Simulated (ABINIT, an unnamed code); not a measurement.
## CsCdF3 (Pm-3m): G0W0 with ABINIT, start to end

Aim: the G0W0 gap of CsCdF3 (Pm-3m) on LDA, step by step.

Calculated with ABINIT 10.8.3; LDA and many-body steps on it, plane waves.

## Step 1: The starting structure

The structure is cubic, space group Pm-3m (No. 221). Conventional cell: a = 4.487 Å, b = 4.487 Å, c = 4.487 Å, α = 90.00°, β = 90.00°, γ = 90.00°. Cs has 12 F at 3.17 Å nearest. Nearest to Cd lie 6 F at 2.24 Å. F has 2 Cd at 2.24 Å and 4 Cs at 3.17 Å nearest. Farther neighbours and most contacts between anions are not listed.

The cell and positions are those that the Materials Project relaxed with its own functionals (PBE, PBE+U or r2SCAN), kept fixed. Spin-orbit coupling is left out unless a step names it.

## Step 2: Ground state

This step: ABINIT 10.8.3; DFT, LDA, plane waves, norm-conserving pseudopotentials.

The ground-state density comes first.

run.abi

```
acell 3*1.0 Angstrom
rprim 
  4.486810680000 0.000000000000 0.000000000000
  0.000000000000 4.486810680000 0.000000000000
  0.000000000000 0.000000000000 4.486810680000
ntypat 3
znucl 55 48 9
natom 5
typat 1 2 3 3 3
xred 
  0.000000000000 0.000000000000 0.000000000000
  0.500000000000 0.500000000000 0.500000000000
  0.000000000000 0.500000000000 0.500000000000
  0.500000000000 0.000000000000 0.500000000000
  0.500000000000 0.500000000000 0.000000000000
pp_dirpath "pseudos"
pseudos "Cs.upf, Cd.upf, F.upf"
ecut 47
ngkpt 6 6 6
nshiftk 1
shiftk 0 0 0
kptopt 1
chksymbreak 0
nband 31
occopt 1
tolvrs 1e-10
nstep 60
prtwf 0
optforces 0
optstress 0
indata_prefix "in"
outdata_prefix "out"
tmpdata_prefix "tmp"
```

Launch:

```sh
$ OMP_NUM_THREADS=1 mpirun -n 4 abinit run.abi > log
```

Numbers of over 12 decimals in the logs are rounded to 6 here.

The log of the run:

```text
.Version 10.8.3 of ABINIT. v10.8.2 released Aug 2026.

 Symmetries : space group Pm -3 m (#221); Bravais cP (primitive cubic)
================================================================================
 Values of the parameters that define the memory need of the present run
     intxc =       0    ionmov =       0      iscf =       7    lmnmax =       8
     lnmax =       8     mgfft =      54  mpssoang =       4    mqgrid =    3001
     natom =       5  nloc_mem =       1    nspden =       1   nspinor =       1
    nsppol =       1      nsym =      48    n1xccc =    2501    ntypat =       3
    occopt =       1   xclevel =       1
-    mband =          31        mffmem =           1         mkmem =           5
       mpw =        9426          nfft =      157464          nkpt =          20
================================================================================
  Rough estimation (10% accuracy) of disk space for files :
================================================================================

--------------------------------------------------------------------------------
------------- Echo of variables that govern the present computation ------------
--------------------------------------------------------------------------------
 -outvars: echo values of preprocessed input variables --------
            acell      1.8897261259E+00  1.8897261259E+00  1.8897261259E+00 Bohr

      chksymbreak           0
             ecut      4.70000000E+01 Hartree
-          fftalg         312

              ixc       -1012
              kpt      0.00000000E+00  0.00000000E+00  0.00000000E+00
                       1.66666667E-01  0.00000000E+00  0.00000000E+00
                       3.33333333E-01  0.00000000E+00  0.00000000E+00
                       5.00000000E-01  0.00000000E+00  0.00000000E+00
                       1.66666667E-01  1.66666667E-01  0.00000000E+00
                       3.33333333E-01  1.66666667E-01  0.00000000E+00
                       5.00000000E-01  1.66666667E-01  0.00000000E+00
                       3.33333333E-01  3.33333333E-01  0.00000000E+00
                       5.00000000E-01  3.33333333E-01  0.00000000E+00
   [... 9 further rows ...]
                       5.00000000E-01  5.00000000E-01  3.33333333E-01
                       5.00000000E-01  5.00000000E-01  5.00000000E-01
         kptrlatt        6    0    0      0    6    0      0    0    6
          kptrlen      5.08730602E+01
P           mkmem           5
            natom           5
            nband          31
            ngfft          54      54      54
             nkpt          20
            nstep          60
             nsym          48
           ntypat           3
              occ      2.000000  2.000000  2.000000  2.000000  2.000000  2.000000
                       2.000000  2.000000  2.000000  2.000000  2.000000  2.000000
                       2.000000  2.000000  2.000000  2.000000  2.000000  2.000000
                       2.000000  2.000000  2.000000  2.000000  2.000000  2.000000
                       2.000000  0.000000  0.000000  0.000000  0.000000  0.000000
                       0.000000
        optforces           0
        optstress           0
            prtwf           0
            rprim      4.4868106800E+00  0.0000000000E+00  0.0000000000E+00
[...]
spgroup         221

           tolvrs      1.00000000E-10

             xred      0.0000000000E+00  0.0000000000E+00  0.0000000000E+00
[...]
znucl       55.00000   48.00000    9.00000

================================================================================

 chkinp: Checking input parameters for consistency.

================================================================================
== DATASET  1 ==================================================================
-   mpi_nproc: 4, omp_nthreads: 1 (-1 if OMP is not activated)

--- !DatasetInfo
iteration_state: {dtset: 1, }
dimensions: {natom: 5, nkpt: 20, mband: 31, nsppol: 1, nspinor: 1, nspden: 1, mpw: 9426, }
cutoff_energies: {ecut:  47.0, pawecutdg:  -1.0, }
electrons: {nelect:   5.00000000E+01, charge:   0.00000000E+00, occopt:   1.00000000E+00, tsmear:   1.00000000E-02, }

 Real(R)+Recip(G) space primitive vectors, cartesian coordinates (Bohr,Bohr^-1):
 R(1)=  8.4788434  0.0000000  0.0000000  G(1)=  0.1179406  0.0000000  0.0000000
 R(2)=  0.0000000  8.4788434  0.0000000  G(2)=  0.0000000  0.1179406  0.0000000
 R(3)=  0.0000000  0.0000000  8.4788434  G(3)=  0.0000000  0.0000000  0.1179406
 Unit cell volume ucvol=  6.0955070E+02 bohr^3
 Angles (23,13,12)=  9.00000000E+01  9.00000000E+01  9.00000000E+01 degrees

 getcut: wavevector=  0.0000  0.0000  0.0000  ngfft=  54  54  54
         ecut(hartree)=     47.000   => boxcut(ratio)=   2.06368

--- Pseudopotential description ------------------------------------------------
- Cs Generated using ONCVPSP code by D. R. Hamann
- 55.00000   9.00000  201201                  znucl, zion, pspdat
12 -1012 3 -1 2328                            pspcod,pspxc,lmax,lloc,mmax
     nproj     2     2     2     2
  pspatm : epsatm=   21.68725381
         --- l  ekb(1:nproj) -->
[...]
pspatm: atomic psp has been read  and splines computed

- Cd Generated using ONCVPSP code by D. R. Hamann
- 48.00000  20.00000  180309                  znucl, zion, pspdat
12 -1012 2 -1 1336                            pspcod,pspxc,lmax,lloc,mmax
     nproj     2     2     2     0
  pspatm : epsatm=   23.37058476
         --- l  ekb(1:nproj) -->
[...]
pspatm: atomic psp has been read  and splines computed

- F Generated using ONCVPSP code by D. R. Hamann
-  9.00000   7.00000  201202                  znucl, zion, pspdat
12 -1012 2 -1 824                             pspcod,pspxc,lmax,lloc,mmax
     nproj     2     2     1     0
  pspatm : epsatm=    4.94580260
         --- l  ekb(1:nproj) -->
[...]
2   -2.364936
 pspatm: atomic psp has been read  and splines computed

   2.99476232E+03                                ecore*ucvol(ha*bohr**3)
--------------------------------------------------------------------------------

_setup2: Arith. and geom. avg. npw (full set) are    9381.894    9381.872

================================================================================

--- !BeginCycle
iteration_state: {dtset: 1, }
solver: {iscf: 7, nstep: 60, nline: 4, wfoptalg: 0, }
tolerances: {tolvrs: 1.00E-10, }

     iter   Etot(hartree)      deltaE(h)  residm     vres2
 ETOT  1  -266.88738873818    -2.669E+02 5.160E+00 1.670E+04
 ETOT  2  -270.72378551861    -3.836E+00 7.216E-01 1.394E+04
 ETOT  3  -272.41360688415    -1.690E+00 7.052E-02 2.791E+03
 ETOT  4  -272.54725462634    -1.336E-01 3.877E-02 1.181E+03
 ETOT  5  -272.55613036062    -8.876E-03 7.308E-03 1.103E+03
 ETOT  6  -272.60755115519    -5.142E-02 1.019E-02 4.647E+02
 ETOT  7  -272.64693780558    -3.939E-02 2.739E-02 2.469E+01
 ETOT  8  -272.64898236105    -2.045E-03 6.102E-03 5.402E+00
 ETOT  9  -272.64941781115    -4.355E-04 2.100E-03 1.334E-02
 ETOT 10  -272.64942050775    -2.697E-06 1.201E-02 4.620E-04
 ETOT 11  -272.64942066327    -1.555E-07 1.080E-03 1.095E-04
 ETOT 12  -272.64942069232    -2.905E-08 8.032E-04 8.076E-07
 ETOT 13  -272.64942069360    -1.281E-09 1.520E-03 1.934E-06
 ETOT 14  -272.64942069409    -4.919E-10 3.211E-03 3.147E-08
 ETOT 15  -272.64942069415    -5.139E-11 3.996E-03 1.540E-08
 ETOT 16  -272.64942069413     2.052E-11 1.096E-03 4.629E-11

 At SCF step   16       vres2   =  4.63E-11 < tolvrs=  1.00E-10 =>converged.

--- !ResultsGS
iteration_state: {dtset: 1, }
comment   : Summary of ground state results
lattice_vectors:
- [  8.4788434,   0.0000000,   0.0000000, ]
- [  0.0000000,   8.4788434,   0.0000000, ]
- [  0.0000000,   0.0000000,   8.4788434, ]
lattice_lengths: [   8.47884,    8.47884,    8.47884, ]
lattice_angles: [ 90.000,  90.000,  90.000, ] # degrees, (23, 13, 12)
lattice_volume:   6.0955070E+02
convergence: {deltae:  2.052E-11, res2:  4.629E-11, residm:  1.096E-03, diffor:  0.000E+00, }
etotal    :  -2.72649421E+02
entropy   :   0.00000000E+00
fermie    :   6.52494499E-02
cartesian_stress_tensor: null
pressure_GPa: null
xred      :
- [  0.0000E+00,   0.0000E+00,   0.0000E+00, Cs]
- [  5.0000E-01,   5.0000E-01,   5.0000E-01, Cd]
- [  0.0000E+00,   5.0000E-01,   5.0000E-01,  F]
- [  5.0000E-01,   0.0000E+00,   5.0000E-01,  F]
- [  5.0000E-01,   5.0000E-01,   0.0000E+00,  F]
cartesian_forces: null
force_length_stats: {min: null, max: null, mean: null, }

 Integrated electronic density in atomic spheres:
 ------------------------------------------------
 Atom  Sphere_radius  Integrated_density
[...]
================================================================================

 ----iterations are completed or convergence reached----

 Mean square residual over all n,k,spin=   35.752E-07; max=  10.959E-04
 reduced coordinates (array xred) for    5 atoms
       0.000000000000      0.000000000000      0.000000000000
       0.500000000000      0.500000000000      0.500000000000
       0.000000000000      0.500000000000      0.500000000000
       0.500000000000      0.000000000000      0.500000000000
       0.500000000000      0.500000000000      0.000000000000
 rms dE/dt=  0.0000E+00; max dE/dt=  0.0000E+00; dE/dt below (all hartree)
    1       0.000000000000      0.000000000000      0.000000000000
    2       0.000000000000      0.000000000000      0.000000000000
    3       0.000000000000      0.000000000000      0.000000000000
    4       0.000000000000      0.000000000000      0.000000000000
    5       0.000000000000      0.000000000000      0.000000000000

 cartesian coordinates (angstrom) at end:
    1      0.000000     0.000000     0.000000
    2      2.243405     2.243405     2.243405
    3      0.000000     2.243405     2.243405
    4      2.243405     0.000000     2.243405
    5      2.243405     2.243405     0.000000
 length scales=  1.889726125908  1.889726125908  1.889726125908 bohr
              =  1.000000000000  1.000000000000  1.000000000000 angstroms
 prteigrs : about to open file out_EIG
 Fermi (or HOMO) energy (hartree) =   0.06525   Average Vxc (hartree)=  -0.37746
 Eigenvalues (hartree) for nkpt=  20  k points:
 kpt#   1, nband= 31, wtk=  0.00463, kpt=  0.0000  0.0000  0.0000 (reduced coord)
  -3.56319   -2.13678   -2.13678   -2.13678   -0.67464   -0.66090   -0.66090   -0.59194
  -0.11837   -0.11837   -0.11837   -0.11671   -0.11671   -0.11671   -0.10273   -0.10273
  -0.03533   -0.03533   -0.03533    0.01202    0.01202    0.01202    0.02520    0.02520
   0.02520    0.17853    0.33757    0.33757    0.41559    0.44297    0.44297
 prteigrs : prtvol=0 or 1, do not print more k-points.

--- !EnergyTerms
iteration_state     : {dtset: 1, }
comment             : Components of total free energy in Hartree
kinetic             :  1.15087035386874E+02
hartree             :  9.76248449638459E+01
xc                  : -4.71719716789575E+01
Ewald energy        : -1.49935389918106E+02
psp_core            :  4.91306514898041E+00
local_psp           : -2.92198901536690E+02
non_local_psp       : -9.68103060072154E-01
total_energy        : -2.72649420694125E+02
total_energy_eV     : -7.41916869625081E+03
band_energy         : -2.69848271310264E+01

== END DATASET(S) ==============================================================
================================================================================

 -outvars: echo values of variables after computation  --------
           etotal     -2.7264942069E+02
            nband          31
             nkpt          20
          spgroup         221
 [... the other variables as echoed above ...]

 Calculation completed.
```

Elapsed: 80 s, on 4 MPI ranks of Arm Neoverse V2, shared host; peak memory 0.47 GiB; 5.3 min of CPU time.

Numbers from this step:

- total energy: -7419.1687 eV
- gap: 3.083 eV
- k of the valence top: 0.5, 0.5, 0.5
- k of the conduction bottom: 0, 0, 0
- least direct gap: 4.172 eV

The gap is indirect, with the least direct gap 1.09 eV higher.

[end of part 1 of 3]

[Paths, hosts, dates, memory and timing lines, banners, echoed tables and standing remarks are left out of the program output.]

[Logs are printed without paths, hosts, clocks, repeated set-up lines and the standing remarks that a program may print on its own settings, such as how far it seeks lower states.]

[Runs of the session that timed out or met a known fault of the program may be left out.]

[Hosts, paths, dates, database ids (printed as entryN), source tags and the programs' standing remarks are cut or masked in the printed files.]

[G0W0 gaps are taken among the corrected bands and points alone; a level outside them can change the order at an edge.]

[Where the unnamed code stands beside ABINIT at settings called matched, ABINIT's density can come from a denser mesh and the files from another edition; pairs whose starting gaps differed by over 0.03 eV were left out, so agreement reads better than it is.]
